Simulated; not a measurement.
# The substitutional impurity Cd_Al in Al2O3 (R-3c) at charge −1, part 2 of 2

Wanted: the geometry of Cd_Al at charge −1 in Al2O3 (R-3c), and the states that it brings. We take a cell of 80 host atoms with 1 Al taken out and 1 Cd put in.

Plane-wave PAW DFT, PBEsol; relaxation and single points of a defect supercell at fixed charge in a uniform background.

So far: The structure; Relaxing the atoms, PBEsol.

## 3. Single point

Level of this step: plane-wave PAW DFT, PBEsol; single point of a charged defect supercell on the structure relaxed with PBEsol; PAW set soft_1.

The relaxed structure is kept and the sampling changed to a 2×2×2 shifted mesh. This run also reports how far each state near the gap is spread.

The sampling is now a 2×2×2 shifted mesh.

The input, qm1.point/input.yaml:

```yaml
crystal:
  checkpoint: "../qm1.relax.run"
  host: checkpoint
total_charge: -1
basis:
  ecutwfc: 420
  xc_grid: 2
hamiltonian:
  xc: pbesol
  pseudopotentials: { kind: paw, paw: { folder: soft_1 }, xc_functional: pbe }
kpoints:
  mp_grid: { grid: [2, 2, 2], shift: [0.5, 0.5, 0.5] }
scf:
  occupations: { method: fermi_dirac, width: 0.01 }
  max_iter: 100
output:
  forces: true
  eigenvalues: true
  charged_corrections:
    epsilon: [3.29, 3.29, 3.26]
    static_epsilon: [9.66, 9.66, 11.75]
    defect_position: [0.426023, 0.426023, 0.426023]
  eigenstates: { localisation: true }
  populations: true
  band_densities: [{ bands: [v1, v1] }, { bands: [c1, c1] }]
  write_density: true
  write_potential: true
  volumetric_format: npy
checkpoint:
  read: "../qm1.relax.run"
  write: "../qm1.point.run"
  compress: false
  write_wavefunctions: false
  write_every: 100000
```

On the command line:

```sh
> dft run input.yaml --threads 4 --pin off --max-ram 7536MiB --backend cpu --events-out ev --progress --plain --runs-dir out
```

Numbers of over 12 decimals in the logs are rounded to 6 here.

The log of the run:

```text
[...]
crystal.checkpoint: the structure is that of <dir>, a `relax` run, at its step 6: its result, under pbesol at a charge of -1 e; 80 atoms read, 0 with a starting moment; crystal.structure_sha256 for this input is
[...]
Crystal: 80 atoms, lattice volume = 684.717 Å³
Basis set: ecut = 420 eV, 13355 PW (Γ), exchange–correlation on 144×144×144 points (8 copies of the dense FFT grid, shifted against one another)
Bands: 281, of which v1, the nominal top of the filled ones, is band 201 counted from 1 (200 counted from 0)
Symmetry: 1 space group operations
[...]
k-points: 4 of 8 (time reversal used)
[...]
SCF iter   6: F=-51474.142781 eV  HF=-51474.142781 eV  |F-HF|=2.17e-9  |Δ(HF+E_count)|=   7.48e-8  Δρ=1.30e-6  dr2=9.11e-9  ethr=2.49e-11  ⟨swp⟩=6.0  Hψ=6101  notcnv=0
SCF 1 converged in 6 iterations: F = -51474.142781 eV  dr2 = 9.11e-9
[...]
SCF converged after 6 iterations
Free energy (F): -51474.142781 eV
[...]
Internal energy: -51474.142781 eV  (E = F + TS)
E sigma→0 (E₀):  -51474.142781 eV
Fermi energy:    11.305828 eV
[...]
--- Forces (eV/Å), atoms counted from 1 ---
  atom   1  Al    -0.00056716    -0.00109633     0.00830693
  atom   2  Cd     0.00082428     0.00034640    -0.00813760
  [... 15 atoms left out ...]
  atom  18  O      0.00218414     0.00547968     0.00361439
  [... 1 atom left out ...]
  atom  20  O     -0.02153863    -0.01340467    -0.00766409
  [... 4 atoms left out ...]
  atom  25  O      0.00371840    -0.00288096     0.00429284
  atom  26  O     -0.00280066     0.02566175    -0.00573866
  [... 6 atoms left out ...]
  atom  33  Al     0.00102158     0.00174733    -0.00123528
  [... 13 atoms left out ...]
  atom  47  O     -0.00652207    -0.00333505     0.00546189
  [... 1 atom left out ...]
  atom  49  O      0.02438775    -0.00781485    -0.00910945
  [... 3 atoms left out ...]
  atom  53  Al    -0.00148460    -0.00067240    -0.00113004
  [... 27 atoms left out ...]
  max |Σ_I F_I| component: 2.01e-5 eV/Å
[...]
F Makov-Payne    = n/a  (the rows are of the electrons' constant alone; dft place-levels tells what screens the charge)
[...]
--- Band table (eV) ---
[...]
[... further k-points left out ...]
--- Löwdin populations: 80 sites ---
  site symbol       q [e]
     0     Al      1.8048
     1     Cd     18.3979
  [... 15 atoms left out ...]
    17      O      6.8368
  [... 1 atom left out ...]
    19      O      6.8640
  [... 4 atoms left out ...]
    24      O      6.8368
    25      O      6.8640
  [... 6 atoms left out ...]
    32     Al      1.7883
  [... 13 atoms left out ...]
    46      O      6.8368
  [... 1 atom left out ...]
    48      O      6.8640
  [... 3 atoms left out ...]
    52     Al      1.7883
  [... 27 atoms left out ...]
  spilling = 0.007889 (of n_electrons = 402.000000)
--- Band densities, each state counted as filled ---
  window                                       electrons  max residual (eV)  cut levels
  bands: [v1, v1]                               2.000000            6.0e-10           0
  bands: [c1, c1]                               2.000000             7.7e-5           0
```

The job ended after 71 s (4 threads of Arm Neoverse V1, shared host; peak memory 3.7 GiB).

In the SCF lines HF is the Harris–Foulkes energy and dr2 the Hartree energy of the density residual, in eV; the loop may stop once dr2 is under the threshold and the program's other checks hold. Hψ counts applications of the Hamiltonian.

Under PBEsol at a 2×2×2 shifted mesh the largest force component on this structure is 0.03 eV/Å.

States next to the filling edge at the first k-point, on the run's own zero (eigenstates.tsv). The participation number counts the atoms that a state is spread over, of 80; bands count from 0.

```
spin  band  energy (eV)  occupation  participation  largest share on  share
both   195        7.663        2.00           41.7                O9   0.05
both   196        7.798        2.00           16.3               O25   0.13
both   197        7.827        2.00           32.4               O18   0.07
both   198        7.845        2.00           25.2               O47   0.09
both   199        8.533        2.00           11.9               Cd2   0.14
both   200        8.584        2.00           12.4               Cd2   0.13
both   201       14.025        0.00           63.5               Cd2   0.06
both   202       15.366        0.00           27.0               Cd2   0.15
both   203       15.952        0.00           32.8               Cd2   0.13
both   204       16.649        0.00           64.3              Al73   0.02
both   205       16.814        0.00           55.5               O29   0.04
```

Under PBEsol at the first k-point of a 2×2×2 shifted mesh, the highest filled state is spread over 12 of 80 atoms, and the lowest empty one, 5.44 eV above it, is spread over 63 of 80 atoms.

Valence electrons by atom (Löwdin), nearest atoms first, with the excess over far atoms of the same element, which can also hold differences between inequivalent host sites (the log counts sites from 0):

```
atom  distance from the centre (Å)  electrons  excess
 Cd2                          0.29     18.398       -
 O25                          2.11      6.837   0.058
 O18                          2.11      6.837   0.058
 O47                          2.12      6.837   0.058
 O20                          2.14      6.864   0.085
 O26                          2.15      6.864   0.085
 O49                          2.15      6.864   0.085
 Al1                          2.57      1.805   0.053
```

Smooth density of the highest filled band in the ac plane at fractional y = 0.426, through the centre, with atoms of Cd and O and Al within 0.45 Å of it.

Ten steps, logarithmic in the rise over the least value, from '_' (0.00 Å⁻³) to '@' (0.29 Å⁻³), each cell a mean:
```
__________________________________________________________
__________________________________________________________
__________________________________________________________
__________..______________________________________________
______..::--::..__________________________________________
______..--++++--..________________________________________
________::++**++....______....__________________________..
__________::====**++--..__..::..__________________________
______________==####++::______..__________________________
______________::++**++::__________________________________
________________..::::--::________________________________
____________________--####==..____________________________
______......__..____--##@@@@**::__________________________
________..::....::..::++%%@@@@++..________________________
________..::....::::____++%%%%++..________________________
__________....____....__..++##++::..______________________
________________________..::::::....______________________
________________________::==**==::________________________
__________________________::**##++::______________________
__________________..____::--++++==::..____......__________
__________________..____..--++**++..________....__________
__________________....____..--==++--..____________________
______________________________::::::..____________________
__________________________________________________________
```
Columns run along a (10.3 Å), rows up along c (10.3 Å). Atoms in or near the plane, at fractional coordinates: Cd at (0.44, 0.44), O at (0.03, 0.22), O at (0.28, 0.13), Al at (0.42, 0.93), O at (0.03, 0.72), O at (0.25, 0.66), Al at (0.93, 0.43), O at (0.53, 0.20), O at (0.78, 0.13), Al at (0.93, 0.93), O at (0.53, 0.72), O at (0.78, 0.62).

Smooth density of the lowest empty band in the ac plane at fractional y = 0.426, through the centre, with atoms of Cd and O and Al within 0.45 Å of it.

Values in units of 1e-2 Å⁻³, 13 rows by 16 columns, each cell a mean:
```
0.2 0.1 0.1 0.0 0.1 0.2 0.2 0.3 0.2 0.1 0.1 0.0 0.0 0.2 0.1 0.2
0.2 0.2 0.2 0.2 0.1 0.1 0.3 0.4 0.4 0.2 0.1 0.1 0.0 0.1 0.1 0.1
0.1 0.3 0.5 0.6 0.3 0.2 0.1 0.2 0.4 0.4 0.2 0.2 0.2 0.1 0.1 0.1
0.6 0.1 0.3 0.3 0.5 0.2 0.2 0.9 1.3 0.2 0.2 0.1 0.1 0.1 0.1 0.2
0.3 0.1 0.2 0.2 5.5 2.2 0.6 0.6 1.2 0.2 0.2 0.1 0.9 0.5 0.1 0.1
0.2 0.1 0.3 0.4 0.5 0.7 1.8 3.3 1.8 0.6 0.3 0.2 0.1 0.2 0.1 0.2
0.2 0.2 0.1 0.1 0.7 1.7 1.6 3.1 3.8 1.9 0.5 0.1 0.2 0.3 0.2 0.3
0.3 0.2 0.2 0.1 0.1 0.6 1.5 4.5 2.3 2.8 0.9 0.1 0.1 0.3 0.3 0.2
0.2 0.2 0.2 0.3 0.1 0.1 0.6 1.2 3.6 3.4 1.7 0.7 0.2 0.2 0.3 0.2
0.2 0.1 0.1 0.1 0.1 0.2 0.1 0.5 0.9 1.3 1.0 0.4 0.2 0.2 0.1 0.2
0.6 0.1 0.1 0.1 0.6 0.2 0.1 0.3 2.0 0.4 0.2 0.2 1.4 0.3 0.1 0.2
0.1 0.1 0.1 0.1 0.3 0.5 0.1 0.2 0.2 0.1 0.1 0.1 0.6 0.4 0.1 0.1
0.2 0.2 0.1 0.1 0.1 0.1 0.2 0.3 0.3 0.2 0.1 0.1 0.1 0.2 0.3 0.3
```
Columns run along a (10.3 Å), rows up along c (10.3 Å). Atoms in or near the plane, at fractional coordinates: Cd at (0.44, 0.44), O at (0.03, 0.22), O at (0.28, 0.13), Al at (0.42, 0.93), O at (0.03, 0.72), O at (0.25, 0.66), Al at (0.93, 0.43), O at (0.53, 0.20), O at (0.78, 0.13), Al at (0.93, 0.93), O at (0.53, 0.72), O at (0.78, 0.62).

Valence density in the ac plane at fractional y = 0.426, through the centre, with atoms of Cd and O and Al within 0.45 Å of it. It is the smooth field of the valence electrons, not physical close to the nuclei.

Ten steps, logarithmic in the rise over the least value, from '0' (0 e/Å³) to '9' (21 e/Å³), each cell a mean:
```
00000122110000000001121100000
11000123221000011001222210000
01100122321000011000123221000
00000011221111000000012211111
11000111111122210000011111122
42101233211124431000111111234
64211345421124653101233311135
55421246642113565311245531124
34321124543101244310135653101
01110012332100012110013553100
00000000123321000000001233200
00000100025675200000110111100
00001121115899620001121100000
11000122213799852001233210000
01100123211368852100123211000
00000012211124542100012211111
21000001111112211000011111122
42100111111123321000111111234
65210133321124553101233311135
55421135542113565311245531124
34321125664201354310135653101
01111012454210122210013553100
00000001233210000100001233100
00000111111110000000100111100
```
Columns run along a (10.3 Å), rows up along c (10.3 Å). Atoms in or near the plane, at fractional coordinates: Cd at (0.44, 0.44), O at (0.03, 0.22), O at (0.28, 0.13), Al at (0.42, 0.93), O at (0.03, 0.72), O at (0.25, 0.66), Al at (0.93, 0.43), O at (0.53, 0.20), O at (0.78, 0.13), Al at (0.93, 0.93), O at (0.53, 0.72), O at (0.78, 0.62).

From the caveats of place-levels on the PBEsol run of this state at a 2×2×2 shifted mesh, each cut to its opening words:

- charge −1: it parts from the run at its places by a charge that spreads by about 1.8 Å along one vector (1.4 Å or more is wide), by its potential at epsilon [3.29, 3.29, [...]
- charge −1: its alignment with the host at atomic sites is doubtful: the mean over the far sites moves by -0.0719 eV from their farther parts to their nearer, more than [...]
- charge −1: its displacements don't fall off away from the defect: farther atoms stand 0.013 Å off the host's places

## 4. Results

```yaml
charge: −1
total_moment: none, the run has no spin polarisation
energy_gained_in_the_first_finished_relaxation_of_this_state_as_set_up: 7.58 eV, from the randomly displaced start
largest_displacement_from_the_ideal_sites: 0.30 Å
neighbours_of_cd2: O 2.04, O 2.04, O 2.04, O 2.32, O 2.32, O 2.32 Å
move_of_cd2_off_its_site: 0.29 Å
highest_filled_state_at_the_first_k_point: spread over 12 of 80 atoms
lowest_empty_state_at_the_first_k_point: 5.44 eV above it, spread over 63 of 80 atoms
```

What this shows: At charge −1 the cell relaxes by 7.58 eV from its start (a figure that depends in part on that start) in its first finished relaxation; after the last one (PBEsol) atoms stand up to 0.30 Å from the ideal sites; at the first k-point the highest filled state is spread over 12 of 80 atoms and the lowest empty one lies 5.44 eV above it. place-levels (PBEsol) holds charge −1 at 0 μB, and puts (0/−1) at 0.95 eV above the valence top, with a gap of 6.04 eV. The energy fell by 7.581 eV from the randomly displaced start; against the sites as typed, O20 ends farthest off, by 0.30 Å, once the mean shift is taken out. Against a neutral run at the same places, place-levels reads the difference in charge as wide (1.78 Å where it is widest against the cell, wide from 1.36 Å); the carrier so read can be that of either run. Keep in mind: PBEsol makes the gap too small and tends to spread out bound carriers; spin–orbit coupling, which can matter with heavy atoms, is left out.

[Logs are printed without paths, hosts, clocks, repeated set-up lines and the standing remarks that a program may print on its own settings, such as how far it seeks lower states.]

[Hosts, paths, dates, database ids (printed as entryN), source tags and the programs' standing remarks are cut or masked in the printed files.]

[A defect's name tells the site on which it was built; relaxed atoms can leave that site.]

[For some hosts the program warned that the k-mesh of the response run may be too coarse for force constants and the static dielectric constant; such warnings are not shown here.]
